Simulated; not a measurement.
# GaN (P6_3mc): Ga_N, q = −2, part 2 of 2

One charge state (−2) of a antisite in GaN (P6_3mc), run in a cell of 72 host atoms with 1 N taken out and 1 Ga put in.

Plane-wave PAW DFT, r2SCAN and HSE06; relaxation and single points of a defect supercell at fixed charge in a uniform background.

So far. Step 3 (Levels and charges at this geometry): Under r2SCAN at the first k-point of a 2×2×2 shifted mesh, the highest filled state is spread over 8 of 72 atoms, and the lowest empty one, 1.84 eV above it, is spread over 69 of 72 atoms.

**4. Relaxing the atoms, HSE06**

Level of this step: plane-wave PAW DFT, HSE06; relaxation of all atoms of a supercell at fixed charge in a uniform background.

A change of functional changes the forces, most of all where a carrier localises, so the structure is relaxed again under HSE06.

The sampling is now one point at (¼, ¼, ¼).

Contents of qm2.hrelax/input.yaml:

```yaml
crystal:
  checkpoint: "../qm2.relax.run"
  host: checkpoint
total_charge: -2
basis:
  ecutwfc: 420
  xc_grid: 2
hamiltonian:
  xc: hse06
kpoints:
  mp_grid: { grid: [1, 1, 1], shift: [0.25, 0.25, 0.25] }
scf:
  occupations: { method: fixed }
  max_iter: 100
output:
  forces: true
  charged_corrections:
    epsilon: [5.84, 5.84, 6.02]
    static_epsilon: [10.1, 10.1, 11.18]
    defect_position: [0.555556, 0.444444, 0.437946]
relax:
  f_tol: 0.03
  max_steps: 40
  escape_saddle: false
checkpoint:
  write: "../qm2.hrelax.run"
  compress: false
  write_wavefunctions: true
  write_every: 100000
```

Run with:

```bash
dft run input.yaml --threads 32 --pin off --max-ram 84787MiB --backend cuda --events-out ev --progress --plain --runs-dir out --max-vram 78GiB
```

Numbers of over 12 decimals in the logs are rounded to 6 here.

The log of the run:

```text
[...]
Warning: kpoints.mp_grid.shift: disabling space-group detection — at a shift other than 0 and half a step a hybrid functional's run that is held to the crystal's symmetry can end above its lowest state, and by default nothing tells of it, so the full k-mesh [...]
[...]
exact exchange: scf.exx.singularity resolves to wigner_seitz, which cuts the screened interaction at the faces of the exchange supercell's Wigner-Seitz cell, so that each pair interacts once, at the shortest of its separations (the periodic images that this [...]
[...]
davidson cushion auto → on  (no smearing: the cushion is to keep the highest requested band from converging to the state above it; pin scf.eigensolver.cushion to override)
[...]
Crystal: 72 atoms, lattice volume = 818.710 Å³
Basis set: ecut = 420 eV, 15995 PW (Γ), exchange–correlation on 128×128×144 points (8 copies of the dense FFT grid, shifted against one another)
[...]
Free energy (F): -153433.156974 eV
[...]
Internal energy: -153433.156974 eV  (E = F + TS)
E sigma→0 (E₀):  -153433.156974 eV
Fermi energy:    11.394090 eV
[...]
--- Forces (eV/Å), atoms counted from 1 ---
  atom   1  Ga    -0.00096526     0.00210354    -0.00297986
  atom   2  Ga     0.00106501    -0.00038613    -0.00472757
  atom   3  N     -0.00155986    -0.00048420     0.00466392
  [... 3 atoms left out ...]
  [... 66 more lines of this table ...]
  max |Σ_I F_I| component: 3.54e-3 eV/Å
[...]
--- Band table (eV) ---
[...]
guard bands above this table: 37 of the run's 401 bands. The solve was not asked for them (output.publish_guard_bands: true or output.eigenvalues: true publishes all)
--- Relaxed structure (3 steps of the walk, 3 accepted, 0 SCFs on fresh bases) ---
  F+E_penalty+E_count = -153433.15697430 eV   max|allowed force component| = 1.929e-2 eV/Å
  atoms:
    - { symbol: Ga, position: [0.226388, 0.112723, 0.251097] }
    - { symbol: Ga, position: [0.114186, 0.223657, 0.498141] }
    - { symbol: N, position: [0.214041, 0.102244, 0.438299] }
    [... 3 atoms left out ...]
  [... 66 more lines of this table ...]
```

It took 19 s on 1 × NVIDIA GB200 with 32 threads of Arm Neoverse V2, shared host; peak memory 2.6 GiB.

The steps of the relaxation:

```csv
step,energy less that of the first step (eV),largest force component (eV/Å)
1,0.0000,0.1987
2,-0.0030,0.0427
3,-0.0033,0.0193
```

The atoms that moved most (Å):

```
atom      dx      dy      dz  length
Ga33  -0.001  -0.001  -0.015   0.015
Ga35   0.000   0.000  -0.007   0.007
Ga34  -0.004   0.002   0.003   0.006
Ga58   0.003   0.003   0.003   0.005
```

The largest force component ends at 0.0193 eV/Å, within the tolerance of 0.03 eV/Å. The energy fell by 0.00 eV.

Neighbours of Ga35 at the end:

```
atom  distance (Å)
Ga34         2.161
Ga26         2.164
Ga58         2.165
Ga33         2.178
Ga37         3.154
  N3         3.258
 N11         3.260
 N67         3.262
 N43         3.262
 N27         3.275
 N59         3.277
 N36         3.287
 N28         3.307
 N60         3.311
```

**5. Single point on the relaxed structure**

This run also reports how far each state near the gap is spread.

Contents of qm2.hyb/input.yaml:

```yaml
crystal:
  checkpoint: "../qm2.hrelax.run"
  host: checkpoint
total_charge: -2
basis:
  ecutwfc: 420
  xc_grid: 2
hamiltonian:
  xc: hse06
kpoints:
  mp_grid: { grid: [1, 1, 1], shift: [0.25, 0.25, 0.25] }
scf:
  occupations: { method: fixed }
  max_iter: 100
output:
  forces: true
  charged_corrections:
    epsilon: [5.84, 5.84, 6.02]
    static_epsilon: [10.1, 10.1, 11.18]
    defect_position: [0.555556, 0.444444, 0.437946]
  eigenvalues: true
  eigenstates: { localisation: true }
checkpoint:
  read: "../qm2.hrelax.run"
  write: "../qm2.hyb.run"
  compress: false
  write_wavefunctions: false
  write_every: 100000
```

The log of the run:

```text
[...]
GPU FFT provider: cuFFT
GPU libraries: cuBLAS 13.8.1, cuFFT 12.4.0, cuSOLVER 12.3.2
[...]
Crystal: 72 atoms, lattice volume = 818.710 Å³
Basis set: ecut = 420 eV, 15995 PW (Γ), exchange–correlation on 128×128×144 points (8 copies of the dense FFT grid, shifted against one another)
Bands: 401, of which v1, the nominal top of the filled ones, is band 329 counted from 1 (328 counted from 0)
Symmetry: 1 space group operations
k-points: 1
[...]
GPU buffer pool allocated for 294912 grid points (all kernels)
GPU transforms: local potential and band sums: pruned to the plane-wave sphere, on 64×64×72
[...]
Exchange kernel: α = 0.2500, screened, ω = 0.2079 Å⁻¹, Wigner–Seitz truncation, v(0) = 874.3708 eV·Å³, q-mesh 1×1×1, nearest image of the exchange supercell L = 9.55 Å, pair-density grid 45×45×50, without the augmentation charges, whose exchange is taken in [...]
Frozen-core exchange: fock
[...]
SCF iter   2: F=-153433.156974 eV  HF=-153433.156974 eV  |Δ(HF+E_count)|=   1.37e-9  Δρ=5.17e-7  dr2=3.25e-9 sched 1.00e-12)  Hψ=950
SCF 1 converged in 2 iterations: F = -153433.156974 eV  dr2 = 3.25e-9
  Residual-converged pass: ⟨swp⟩=2.0  Hψ=794  notcnv=0  max |occ|·‖R‖ = 3.1e-6 eV (tolerance 6.7e-6 eV)  dr2=3.40e-9  dr2_onsite=1.95e-10  max |Δocc| = 0.0e0
[...]
hybrid outer 1: dexx = +9.086e-10 eV, tail = 6.86e-9 eV
[...]
SCF 2 converged in 3 iterations: F = -153433.156974 eV  dr2 = 3.28e-10
[...]
Free energy (F): -153433.156974 eV
[...]
Internal energy: -153433.156974 eV  (E = F + TS)
E sigma→0 (E₀):  -153433.156974 eV
Fermi energy:    11.394096 eV
[...]
--- Forces (eV/Å), atoms counted from 1 ---
  atom   1  Ga    -0.00081972     0.00248329    -0.00278108
  atom   2  Ga     0.00145840    -0.00021321    -0.00477585
  atom   3  N     -0.00150307    -0.00039434     0.00475459
  [... 3 atoms left out ...]
  [... 66 more lines of this table ...]
  max |Σ_I F_I| component: 3.58e-5 eV/Å
[...]
--- Band table (eV) ---
[...]
```

It took 7.1 s on 1 × NVIDIA GB200 with 32 threads; peak memory 2.6 GiB.

Under HSE06 at one point at (¼, ¼, ¼), the highest filled state is spread over 8 of 72 atoms, and the lowest empty one, 2.46 eV above it, is spread over 69 of 72 atoms.

**6. Summary of results**

| Item | Value |
| --- | --- |
| charge | −2 |
| total moment | none, the run has no spin polarisation |
| energy gained in the first finished relaxation of this state as set up | 5.12 eV, from the randomly displaced start |
| largest displacement from the ideal sites (HSE06) | 0.29 Å, counted against the far atoms |
| neighbours of Ga35 (HSE06) | Ga 2.16, Ga 2.16, Ga 2.17, Ga 2.18, Ga 3.15, N 3.26, N 3.26, N 3.26, N 3.26, N 3.28, N 3.28, N 3.29, N 3.31, N 3.31 Å |
| move of Ga35 off its site | 0.07 Å |
| highest filled state at the first k-point (r2SCAN, 2×2×2 shifted mesh) | spread over 8 of 72 atoms |
| lowest empty state at the first k-point (r2SCAN, 2×2×2 shifted mesh) | 1.84 eV above it, spread over 69 of 72 atoms |
| highest filled state at the first k-point (HSE06, one point at (¼, ¼, ¼)) | spread over 8 of 72 atoms |
| lowest empty state at the first k-point (HSE06, one point at (¼, ¼, ¼)) | 2.46 eV above it, spread over 69 of 72 atoms |

**Reading.** At charge −2 the cell relaxes by 5.12 eV from its start (a figure that depends in part on that start) in its first finished relaxation; after the last one (HSE06) atoms stand up to 0.29 Å from the ideal sites; at the first k-point (r2SCAN, 2×2×2 shifted mesh) the highest filled state is spread over 8 of 72 atoms and the lowest empty one lies 1.84 eV above it. The energy fell by 5.117 eV from the randomly displaced start; against the sites as typed, Ga33 ends farthest off, by 0.27 Å, once the mean shift is taken out. Under r2SCAN at a 2×2×2 shifted mesh, the place-levels run that reads this state adds a band-filling term of -0.44 eV, which it does where it finds carriers beyond a band edge of the host. Under HSE06, first to last step the energy falls by 0.003 eV; the largest move, 0.015 Å, is that of Ga33. What this leaves open (HSE06 results): one k-point off the zone centre stands for the whole zone.

[Logs are printed without paths, hosts, clocks, repeated set-up lines and the standing remarks that a program may print on its own settings, such as how far it seeks lower states.]

[Hosts, paths, dates, database ids (printed as entryN), source tags and the programs' standing remarks are cut or masked in the printed files.]

[A defect's name tells the site on which it was built; relaxed atoms can leave that site.]

[For some hosts the program warned that the k-mesh of the response run may be too coarse for force constants and the static dielectric constant; such warnings are not shown here.]
